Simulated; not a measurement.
**GdSi2Rh2: which magnetic order is lowest**

A self-consistent run ends on one state, which hangs on the start. Several orders of GdSi2Rh2 are therefore started and their energies compared.

Calculated with an electronic-structure code; LDA with U = 6 eV on Gd f; plane-wave spin-polarised DFT, collinear, default PAW files, self-consistent single point.

**1. Set-up**

It takes space group I4/mmm (No. 139, tetragonal). The conventional cell has a = 4.054 Å, b = 4.054 Å, c = 10.013 Å, α = 90.00°, β = 90.00°, γ = 90.00°. Nearest to Gd lie 10 Si at 3.12 to 3.77 Å and 8 Rh at 3.22 Å. Nearest to Si lie 4 Rh at 2.39 Å and 1 Si at 2.47 Å and 5 Gd at 3.12 to 3.77 Å. Nearest to Rh lie 4 Si at 2.39 Å and 4 Rh at 2.87 Å and 4 Gd at 3.22 Å. Farther neighbours are not listed.

**2. Run 1 (ferro +)**

A self-consistent run from these starting moments shows which magnetic state they lead to.

All moments start parallel, the simplest order.

input.yaml reads:

```yaml
crystal:
  lattice:
    - [-2.02712119, 2.02712119, 5.00636848]
    - [2.02712119, -2.02712119, 5.00636848]
    - [2.02712119, 2.02712119, -5.00636848]
  atoms:
    - { symbol: Gd, position: [0.0, 0.0, 0.0], spin: 7.0 }
    - { symbol: Si, position: [0.62313372, 0.62313372, 0.0] }
    - { symbol: Si, position: [0.37686628, 0.37686628, 0.0] }
    - { symbol: Rh, position: [0.75, 0.25, 0.5] }
    - { symbol: Rh, position: [0.25, 0.75, 0.5] }
magnetization:
  spin_polarized: true
kpoints:
  mp_grid: { grid: [14, 14, 14] }
hamiltonian:
  xc: lda
  hubbard: { sites: [{ species: Gd, l: f, u_eff: 6.0 }] }
scf:
  occupations: { method: fermi_dirac, width: 0.05 }
checkpoint:
  write: ground.run
  compress: false
  write_wavefunctions: false
  write_every: 100000
```

Launch:

```bash
> dft run input.yaml --threads 4 --pin off --max-ram 8192MiB --backend cpu --events-out ev --progress --plain --runs-dir out
```

Numbers of over 12 decimals in the logs are rounded to 6 here.

What it wrote:

```text
basis.fft_grid_basis auto: the FFT boxes are laid along the combinations [[1, 0, 1], [0, 1, 1], [0, 0, 1]] of the cell's own vectors, 4.054, 4.054 and 5.769 Å long. The dense box has 30×30×40 points. Along the cell's own vectors, as sized, it would have 40×40×40, 1.78 times as many. Of the 16 symmetry operations that the crystal satisfies within crystal.symmetry.tolerance (time reversal apart; of a slab, those that k [...]
Gd: projections on atomic orbitals take those of the free atom [Kr 4d10] 4f7 5s2 5p6 5d1 6s2, of charge +0.00 (hamiltonian.pseudopotentials.projection_atoms); the dataset's partial waves leave at most 2.5e-4 of an orbital's norm unspanned inside its sphere
Si: projections on atomic orbitals take those of the free atom [Ne] 3s2 3p2, of charge +0.00 (hamiltonian.pseudopotentials.projection_atoms); the dataset's partial waves leave at most 6.1e-8 of an orbital's norm unspanned inside its sphere
Rh: projections on atomic orbitals take those of the free atom [Ar 3d10] 4s2 4p6 4d8 5s1, of charge +0.00 (hamiltonian.pseudopotentials.projection_atoms); the dataset's partial waves leave at most 8.9e-6 of an orbital's norm unspanned inside its sphere
Engine: dft, aarch64-unknown-linux-gnu
Pseudopotentials: kind: paw
Pseudopotential: Gd, paw, valence charge 18, recommended cutoff 420 eV (normal), Gd.paw
Pseudopotential: Si, paw, valence charge 4, recommended cutoff 420 eV (normal), Si.paw
Pseudopotential: Rh, paw, valence charge 17, recommended cutoff 420 eV (normal), Rh.paw
Functional definition: SPW92
  exchange = slater_x
  correlation = pw_c
Crystal: 5 atoms, lattice volume = 82.289 Å³
Basis set: ecut = 420 eV, 1629 PW (Γ), FFT grids on a1+a3, a2+a3, a3
Bands: 41, of which v1, the nominal top of the filled ones, is band 30 counted from 1 (29 counted from 0)
Symmetry: 16 space group operations
Space group: I4/mmm (ITA 139), of the structure as read, at distance tolerance 4.3e-5 Å
Magnetic group: BNS 139.531 (UNI 1191), of the structure as read, at distance tolerance 4.3e-5 Å
k-points: 244 of 2744
Non-local potential: Gd, projectors of the file, l = 0: 3, l = 1: 2, l = 2: 2, l = 3: 3
Non-local potential: Si, projectors of the file, l = 0: 2, l = 1: 2, l = 2: 2
Non-local potential: Rh, projectors of the file, l = 0: 3, l = 1: 2, l = 2: 2, l = 3: 1
PAW form: soft (Blöchl's): semilocal exchange-correlation on the pseudo side does not see the compensation charge
PAW frozen core: Gd, regenerated for the run's functional, and the local potential with it (the file was generated under x = pbe(κ = 0.804, μ = 0.219515), c = pbe(β = 0.066725))
PAW frozen core: Si, regenerated for the run's functional, and the local potential with it (the file was generated under x = pbe(κ = 0.804, μ = 0.219515), c = pbe(β = 0.066725))
PAW frozen core: Rh, regenerated for the run's functional, and the local potential with it (the file was generated under x = pbe(κ = 0.804, μ = 0.219515), c = pbe(β = 0.066725))
PAW one-centre angular grid: Gd, 590 points (default); XC on 64 Gauss nodes
PAW one-centre angular grid: Si, 110 points (default); XC on 64 Gauss nodes
PAW one-centre angular grid: Rh, 590 points (default); XC on 64 Gauss nodes
Initial density: superposition of atomic densities (chi_scale 0.1, normalization cell, long waves kept (reshape's long-wave potential 0.00 eV rms))
Starting moments: Σ|m| = 7 μB on 1 of 5 sites
Initial wavefunctions: pseudopotential atomic-orbital guess
Functional: x = slater, c = lda
SCF iter   1: F=—  HF=-22913.107358 eV  |F-HF|=—  |Δ(HF+E_count)|=         —  Δρ=9.45e-2 (↑9.45e-2 ↓9.45e-2)  dr2=4.80e1  dr2_m=1.74e-1  M=7.041 μB ∫|m|=7.124 μB  β_m=0.30  ethr=3.10e-3  ⟨swp⟩=6.4  Hψ=77902  notcnv=0
Mixer restart at iter 1: flushing history
preconditioner: auto → Kerker (q_TF=auto, 2.588 Å⁻¹)  [metal: Δε(μ)=0.002 eV  Ē_g=9.650 eV  σ=0.050 eV  W_gap=0.01  n_scr=32 (ndim 8)  ℏωp=26.5 eV  f_vac=0.000  D(μ)=3.58/eV (n_scr^D=32)]
spin=Collinear: Kerker preconditioning applied to the charge; magnetization (m = ρ↑ − ρ↓) channel mixes plain (no charge-response kernel on spin).
SCF iter   2: F=—  HF=-22906.813253 eV  |F-HF|=—  |Δ(HF+E_count)|=    6.29e0  Δρ=3.61e-2 (↑3.05e-2 ↓3.61e-2)  dr2=4.05e0  dr2_m=1.62e-1  M=7.101 μB ∫|m|=7.147 μB  β_m=0.36  ethr=3.10e-3  ⟨swp⟩=3.1  Hψ=46242  notcnv=0  defer=668
SCF iter   3: F=—  HF=-22906.542790 eV  |F-HF|=—  |Δ(HF+E_count)|=   2.70e-1  Δρ=1.96e-2 (↑1.19e-2 ↓1.96e-2)  dr2=2.17e-1  dr2_m=1.02e-1  M=7.174 μB ∫|m|=7.209 μB  β_m=0.68  ethr=3.10e-3  ⟨swp⟩=2.6  Hψ=35702  notcnv=0  defer=619
SCF iter   4: F=—  HF=-22907.056996 eV  |F-HF|=—  |Δ(HF+E_count)|=   5.14e-1  Δρ=5.35e-3 (↑4.32e-3 ↓5.35e-3)  dr2=7.96e-2  dr2_m=3.19e-4  M=7.219 μB ∫|m|=7.260 μB  β_m=0.62  ethr=3.62e-4  ⟨swp⟩=2.7  Hψ=41171  notcnv=0  defer=619
SCF iter   5: F=—  HF=-22907.044330 eV  |F-HF|=—  |Δ(HF+E_count)|=   1.27e-2  Δρ=1.81e-3 (↑1.81e-3 ↓1.63e-3)  dr2=1.26e-2  dr2_m=1.88e-5  M=7.227 μB ∫|m|=7.272 μB  β_m=0.81  ethr=1.33e-4  ⟨swp⟩=3.0  Hψ=38724  notcnv=0  defer=619
SCF iter   6: F=—  HF=-22907.040406 eV  |F-HF|=—  |Δ(HF+E_count)|=   3.92e-3  Δρ=5.02e-4 (↑4.89e-4 ↓5.02e-4)  dr2=1.55e-3  dr2_m=4.70e-6  M=7.227 μB ∫|m|=7.274 μB  β_m=0.82  ethr=2.10e-5  ⟨swp⟩=2.6  Hψ=34354  notcnv=0  defer=610
SCF iter   7: F=—  HF=-22907.039995 eV  |F-HF|=—  |Δ(HF+E_count)|=   4.10e-4  Δρ=1.70e-4 (↑1.41e-4 ↓1.70e-4)  dr2=1.16e-4  dr2_m=4.73e-7  M=7.228 μB ∫|m|=7.275 μB  β_m=0.91  ethr=2.58e-6  ⟨swp⟩=2.0  Hψ=32910  notcnv=0  defer=610
SCF iter   8: F=—  HF=-22907.039979 eV  |F-HF|=—  |Δ(HF+E_count)|=   1.67e-5  Δρ=5.20e-5 (↑4.86e-5 ↓5.20e-5)  dr2=5.40e-6  dr2_m=4.85e-8  M=7.229 μB ∫|m|=7.276 μB  β_m=0.95  ethr=1.94e-7  ⟨swp⟩=2.0  Hψ=30724  notcnv=0  defer=610
SCF iter   9: F=—  HF=-22907.039977 eV  |F-HF|=—  |Δ(HF+E_count)|=   1.25e-6  Δρ=1.43e-5 (↑1.35e-5 ↓1.43e-5)  dr2=8.46e-7  dr2_m=4.74e-10  M=7.229 μB ∫|m|=7.276 μB  β_m=0.98  ethr=9.00e-9  ⟨swp⟩=2.0  Hψ=29284  notcnv=0  defer=610
SCF iter  10: F=-22907.039977 eV  HF=-22907.039977 eV  |F-HF|=4.47e-8  |Δ(HF+E_count)|=   4.14e-8  Δρ=4.57e-6 (↑3.74e-6 ↓4.57e-6)  dr2=6.83e-8  dr2_m=2.75e-9  M=7.229 μB ∫|m|=7.276 μB  ethr=1.67e-10  ⟨swp⟩=2.0  Hψ=56628  notcnv=0
SCF 1 converged in 10 iterations: F = -22907.039977 eV  dr2 = 6.83e-8
  greatest PAW one-centre occupation: 1.000 electrons in one spin orbital (limit 2), on the Rh atom at site 4 (counted from 0), in its partial waves of l = 0
SCF converged after 10 iterations
Magnetization: 7.2289 μB (33.6144 up, 26.3856 down)
Absolute magnetization: 7.2756 μB (∫|ρ↑−ρ↓|, with the PAW one-centre terms)
Spin contamination: 0.0240 ħ² per cell (⟨S²⟩ above its minimum at these occupations)
Per-site moments (μB) at R_I (Å): [(7.086899, 1.287271), (-0.00296544, 0.986800), (-0.00296544, 0.986800), (0.00509229, 0.986800), (0.00509229, 0.986800)]
Free energy (F): -22907.039977 eV
Harris-Foulkes:  -22907.039977 eV  (|F-HF|=4.47e-8)
Internal energy: -22907.021855 eV  (E = F + TS)
E sigma→0 (E₀):  -22907.030916 eV
Entropy (-TS):   -0.018122 eV (-3.624 meV/atom)
Fermi energy:    15.858927 eV
--- Per-component energies (eV) ---
  E_band       = -307.831176
  E_kinetic    = 1644.034862
  E_local      = -6506.500416  (includes V_loc(G=0)·N_el)
  E_nonlocal   = 1063.678938
  E_hartree    = 2542.394514
  E_xc         = -788.748407
  E_vxc        = -911.629875  (∫ρ·V_xc dr)
  E_hubbard    = 0.086547  (on-site DFT+U / exact-exchange correction)
  E_vhub       = -20.888650  (the Hubbard potential's part of the band-sum identity)
  E_paw        = -14144.398519  (= ΣΔE_a)
  E_vpaw       = -661.319401  (= ΣTr[D̂ρ^β])
  E_aug_tail   = 0.001576  (compensation charges beyond the density's cutoff)
  E_ewald      = -6720.263611
  E_core_change = 2.692659  (= ΣΔE_core)
  E_smearing   = -0.018122  (= −TS)
  E_closure    = 0.000000  (closes the sum)
  Σ components = -22907.039977   (vs F -22907.039977, Δ=0.00e0)
Occupation matrices written to <dir>
```

Elapsed: 32 s, on 4 threads of Arm Neoverse V2, shared host; peak memory 1.6 GiB; 1.8 min of CPU time.

The column dr2 measures how far the density is from self-consistency, as an energy; F and HF (Harris–Foulkes) agree once it is small.

Site moment by atom:

| atom | site moment (μB) |
| --- | --- |
| Gd1 | 7.09 |
| Si2 | 0.00 |
| Si3 | 0.00 |
| Rh4 | 0.01 |
| Rh5 | 0.01 |

The run ends ferromagnetic, with moments up to 7.09 μB.

**3. Run 2 (antiferro q=(0,0,1/2) +−)**

Wavevectors q are in fractions of the reciprocal vectors of the first cell as typed.

Opposed moments come next; the k mesh has the same density, so that energies compare.

This order needs a doubled cell of 10 atoms.

input.yaml, the sections that differ from step 2:

```yaml
crystal:
  lattice:
    - [-2.02712119, 2.02712119, 5.00636848]
    - [2.02712119, -2.02712119, 5.00636848]
    - [4.05424238, 4.05424238, -10.01273696]
  atoms:
    - { symbol: Gd, position: [0.0, 0.0, 0.0], spin: 7.0 }
    - { symbol: Gd, position: [0.0, 0.0, 0.5], spin: -7.0 }
    - { symbol: Si, position: [0.62313372, 0.62313372, 0.0] }
    - { symbol: Si, position: [0.62313372, 0.62313372, 0.5] }
    - { symbol: Si, position: [0.37686628, 0.37686628, 0.0] }
    - { symbol: Si, position: [0.37686628, 0.37686628, 0.5] }
    - { symbol: Rh, position: [0.75, 0.25, 0.25] }
    - { symbol: Rh, position: [0.75, 0.25, 0.75] }
    - { symbol: Rh, position: [0.25, 0.75, 0.25] }
    - { symbol: Rh, position: [0.25, 0.75, 0.75] }
kpoints:
  mp_grid: { grid: [14, 14, 7] }
output:
  write_density: true
  write_potential: true
  elf: true
  volumetric_format: npy
# magnetization, hamiltonian, scf, checkpoint: as in step 2
```

What it wrote:

```text
[...]
Crystal: 10 atoms, lattice volume = 164.578 Å³
Basis set: ecut = 420 eV, 3243 PW (Γ), FFT grids on a1−a2, a2, a1+a2+a3
Bands: 81, of which v1, the nominal top of the filled ones, is band 60 counted from 1 (59 counted from 0)
Symmetry: 8 space group operations
[...]
k-points: 228 of 1372
[...]
Starting moments: Σ|m| = 14 μB on 2 of 10 sites
Starting magnetic order: antiferromagnet; a translation exchanges its spin sublattices: spin-degenerate at every k-point
[...]
SCF iter   1: F=—  HF=-45826.237966 eV  |F-HF|=—  |Δ(HF+E_count)|=         —  Δρ=9.45e-2 (↑9.45e-2 ↓9.45e-2)  dr2=9.61e1  dr2_m=3.55e-1  M=0.000 μB ∫|m|=14.398 μB  β_m=0.30  ethr=3.10e-3  ⟨swp⟩=6.0  Hψ=71724  notcnv=0  defer=189
[...]
SCF iter  11: F=-45814.090327 eV  HF=-45814.090327 eV  |F-HF|=3.48e-9  |Δ(HF+E_count)|=   1.03e-8  Δρ=8.20e-7 (↑8.20e-7 ↓8.20e-7)  dr2=6.23e-9  dr2_m=9.31e-12  M=0.000 μB ∫|m|=14.661 μB  ethr=8.33e-11  ⟨swp⟩=10.5  Hψ=84751  notcnv=0
SCF 1 converged in 11 iterations: F = -45814.090327 eV  dr2 = 6.23e-9
[...]
SCF converged after 11 iterations
Magnetization: 0.0000 μB (60.0000 up, 60.0000 down)
Absolute magnetization: 14.6595 μB (∫|ρ↑−ρ↓|, with the PAW one-centre terms)
[...]
Per-site moments (μB) at R_I (Å): [(7.099873, 1.287271), (-7.099873, 1.287271), (-0.000310826, 0.986800), (0.000310826, 0.986800), (-0.000310826, 0.986800), (0.000310826, 0.986800), (1.0183858635559443e-16, 0.986800), (-6.040171472357936e-17, 0.986800), (-1.3465665621255814e-16, 0.986800), (1.8303157471553318e-16, 0.986800)]
Free energy (F): -45814.090327 eV
[...]
Internal energy: -45814.054769 eV  (E = F + TS)
E sigma→0 (E₀):  -45814.072548 eV
Entropy (-TS):   -0.035558 eV (-3.556 meV/atom)
Fermi energy:    15.862364 eV
[...]
--- Band table (eV; the first three rows and the last of 456) ---
  k-point 0 ↑: bands = [... 56 lower, 14.4142, 14.5693, 14.9335, 14.9658, 15.2660, 15.8129, 16.3938, 16.6020, ... 17 higher]
  k-point 1 ↑: bands = [... 56 lower, 14.4676, 14.5996, 14.6318, 14.9728, 15.2396, 16.0291, 16.4248, 16.5999, ... 17 higher]
  k-point 2 ↑: bands = [... 56 lower, 14.2112, 14.3814, 14.8794, 15.0189, 15.1859, 16.2930, 16.2990, 16.5151, ... 17 higher]
  k-point 227 ↓: bands = [... 56 lower, 13.9982, 15.9293, 16.3501, 16.3904, 16.4585, 16.7698, 17.3720, 17.6520, ... 17 higher]
Occupation matrices written to <dir>
```

Wall time 97 s (4 threads); peak memory 4.4 GiB.

Site moment by atom:

| atom | site moment (μB) |
| --- | --- |
| Gd1 | 7.10 |
| Gd2 | -7.10 |
| Si3 | 0.00 |
| Si4 | 0.00 |
| Si5 | 0.00 |
| Si6 | 0.00 |
| Rh7 | 0.00 |
| Rh8 | 0.00 |
| Rh9 | 0.00 |
| Rh10 | 0.00 |

The run ends antiferromagnetic, with moments up to 7.10 μB, 1.04 meV an atom below the first run in free energy.

**4. Run 3 (antiferro q=(1/2,1/2,1/2) +−)**

A self-consistent run from these starting moments shows which magnetic state they lead to.

This order needs a doubled cell of 10 atoms.

This run holds the same structure in another cell (a 5.769 → 11.538 Å, b 5.769 → 10.013 Å, c 11.538 → 4.054 Å, α 138.9 → 90.0°, β 138.9 → 69.4°, γ 59.6 → 29.8°).

input.yaml, the sections that differ from step 3:

```yaml
crystal:
  lattice:
    - [-4.05424238, 4.05424238, 10.01273696]
    - [0.0, 0.0, 10.01273696]
    - [0.0, 4.05424238, 0.0]
  atoms:
    - { symbol: Gd, position: [0.0, 0.0, 0.0], spin: 7.0 }
    - { symbol: Gd, position: [0.5, 0.0, 0.0], spin: -7.0 }
    - { symbol: Si, position: [0.0, 0.62313372, 0.0] }
    - { symbol: Si, position: [0.5, 0.62313372, 0.0] }
    - { symbol: Si, position: [0.0, 0.37686628, 0.0] }
    - { symbol: Si, position: [0.5, 0.37686628, 0.0] }
    - { symbol: Rh, position: [0.0, 0.25, 0.5] }
    - { symbol: Rh, position: [0.5, 0.25, 0.5] }
    - { symbol: Rh, position: [0.5, 0.75, 0.5] }
    - { symbol: Rh, position: [0.0, 0.75, 0.5] }
kpoints:
  mp_grid: { grid: [7, 14, 14] }
# magnetization, hamiltonian, scf, checkpoint: as in step 3
# output: removed
```

What it wrote:

```text
[...]
Crystal: 10 atoms, lattice volume = 164.578 Å³
Basis set: ecut = 420 eV, 3249 PW (Γ), FFT grids on a1−a2−a3, a2, a3
Bands: 81, of which v1, the nominal top of the filled ones, is band 60 counted from 1 (59 counted from 0)
Symmetry: 16 space group operations
[...]
k-points: 144 of 1372
[...]
Starting moments: Σ|m| = 14 μB on 2 of 10 sites
[...]
Free energy (F): -45814.099406 eV
[...]
Internal energy: -45814.065317 eV  (E = F + TS)
E sigma→0 (E₀):  -45814.082361 eV
Entropy (-TS):   -0.034089 eV (-3.409 meV/atom)
Fermi energy:    15.852853 eV
[...]
Occupation matrices written to <dir>
[key lines of the parts left out:]
SCF converged after 11 iterations
Magnetization: 0.0000 μB (60.0000 up, 60.0000 down)
```

Wall time 57 s (4 threads); peak memory 3 GiB.

Site moment by atom:

| atom | site moment (μB) |
| --- | --- |
| Gd1 | 7.11 |
| Gd2 | -7.11 |
| Si3 | 0.00 |
| Si4 | 0.00 |
| Si5 | 0.00 |
| Si6 | 0.00 |
| Rh7 | 0.00 |
| Rh8 | 0.00 |
| Rh9 | 0.00 |
| Rh10 | 0.00 |

The run ends antiferromagnetic, with moments up to 7.11 μB, 1.95 meV an atom below the first run in free energy.

**5. Run 4 (antiferro q=(0,1/2,0) +−)**

This order needs a doubled cell of 10 atoms.

This run holds the same structure in another cell (a 11.538 → 5.769 Å, b 10.013 → 11.538 Å, c 4.054 → 5.769 Å, α 90.0 → 138.9°, β 69.4 → 138.9°, γ 29.8 → 59.6°).

input.yaml, the sections that differ from step 4:

```yaml
crystal:
  lattice:
    - [-2.02712119, 2.02712119, 5.00636848]
    - [4.05424238, -4.05424238, 10.01273696]
    - [2.02712119, 2.02712119, -5.00636848]
  atoms:
    - { symbol: Gd, position: [0.0, 0.0, 0.0], spin: 7.0 }
    - { symbol: Gd, position: [0.0, 0.5, 0.0], spin: -7.0 }
    - { symbol: Si, position: [0.62313372, 0.31156686, 0.0] }
    - { symbol: Si, position: [0.62313372, 0.81156686, 0.0] }
    - { symbol: Si, position: [0.37686628, 0.18843314, 0.0] }
    - { symbol: Si, position: [0.37686628, 0.68843314, 0.0] }
    - { symbol: Rh, position: [0.75, 0.125, 0.5] }
    - { symbol: Rh, position: [0.75, 0.625, 0.5] }
    - { symbol: Rh, position: [0.25, 0.375, 0.5] }
    - { symbol: Rh, position: [0.25, 0.875, 0.5] }
kpoints:
  mp_grid: { grid: [14, 7, 14] }
# magnetization, hamiltonian, scf, checkpoint: as in step 4
```

What it wrote:

```text
[...]
Crystal: 10 atoms, lattice volume = 164.578 Å³
Basis set: ecut = 420 eV, 3227 PW (Γ), FFT grids on a1+a3, a2+2a3, a3
Bands: 81, of which v1, the nominal top of the filled ones, is band 60 counted from 1 (59 counted from 0)
Symmetry: 4 space group operations
[...]
k-points: 372 of 1372
[...]
Starting moments: Σ|m| = 14 μB on 2 of 10 sites
[...]
Free energy (F): -45814.076078 eV
[...]
Internal energy: -45814.035275 eV  (E = F + TS)
E sigma→0 (E₀):  -45814.055677 eV
Entropy (-TS):   -0.040804 eV (-4.080 meV/atom)
Fermi energy:    15.846135 eV
[...]
Occupation matrices written to <dir>
[key lines of the parts left out:]
SCF converged after 11 iterations
Magnetization: 0.0000 μB (60.0000 up, 60.0000 down)
```

Elapsed: 2.3 min, on 4 threads; peak memory 6 GiB; 9.1 min of CPU time.

The run ends antiferromagnetic, with moments up to 7.08 μB, 0.388 meV an atom above the first run in free energy.

**6. Ranking**

Lowest of the starts tried; no proof of the ground state. Ranking, by row:

| typed order | final state | order kept | energy over the lowest (meV an atom) | energy (meV a magnetic atom) | largest moment (μB) | net moment (μB a cell) | atoms |
| --- | --- | --- | --- | --- | --- | --- | --- |
| antiferro q=(1/2,1/2,1/2) +- | antiferromagnetic | yes | 0 | 0 | 7.11 | 0 | 10 |
| antiferro q=(0,0,1/2) +- | antiferromagnetic | yes | 0.908 | 4.539 | 7.1 | 0 | 10 |
| ferro + | ferromagnetic | yes | 1.945 | 9.726 | 7.087 | 7.229 | 5 |
| antiferro q=(0,1/2,0) +- | antiferromagnetic | yes | 2.333 | 11.66 | 7.078 | 0 | 10 |

**7. Summary of results**

- lowest state found: antiferromagnetic (typed antiferro q=(1/2,1/2,1/2) +−)
- largest site moment in that state: 7.11 μB
- net moment a cell in that state: 0 μB
- next state: antiferromagnetic, 4.54 meV a magnetic atom higher

Of the runs that finished, the antiferromagnetic state from the start «antiferro q=(1/2,1/2,1/2) +−» lies lowest, with moments up to 7.11 μB, 4.5 meV a magnetic atom below the next, another antiferromagnetic state. The moments on Gd change by no more than 1 % between the orders, so they keep their size.

Caveats: Only free energies at a smearing of 0.05 eV are compared; with states at the Fermi level the differences shift at zero width. Only the starts of this study were tried, which is no proof of the ground state: further patterns and wavevectors are not in the ranking. The cell is a computed entry of a database, at its computed volume; whether it is the phase that this substance takes at low temperature was not checked, so the results belong to this structure alone. The 4f shell is half filled, so it carries no orbital moment to first order.

[Logs and program files are shortened in this print: banners, set-up blocks, solver, clock and traceback lines can be left out without a mark of their own.]

[Logs are printed without paths, hosts, clocks, repeated set-up lines and the standing remarks that a program may print on its own settings, such as how far it seeks lower states.]

[Hosts, paths, dates, database ids (printed as entryN), source tags and the programs' standing remarks are cut or masked in the printed files.]

[Where a cell is said to come from a database of computed structures, the database is the Materials Project.]
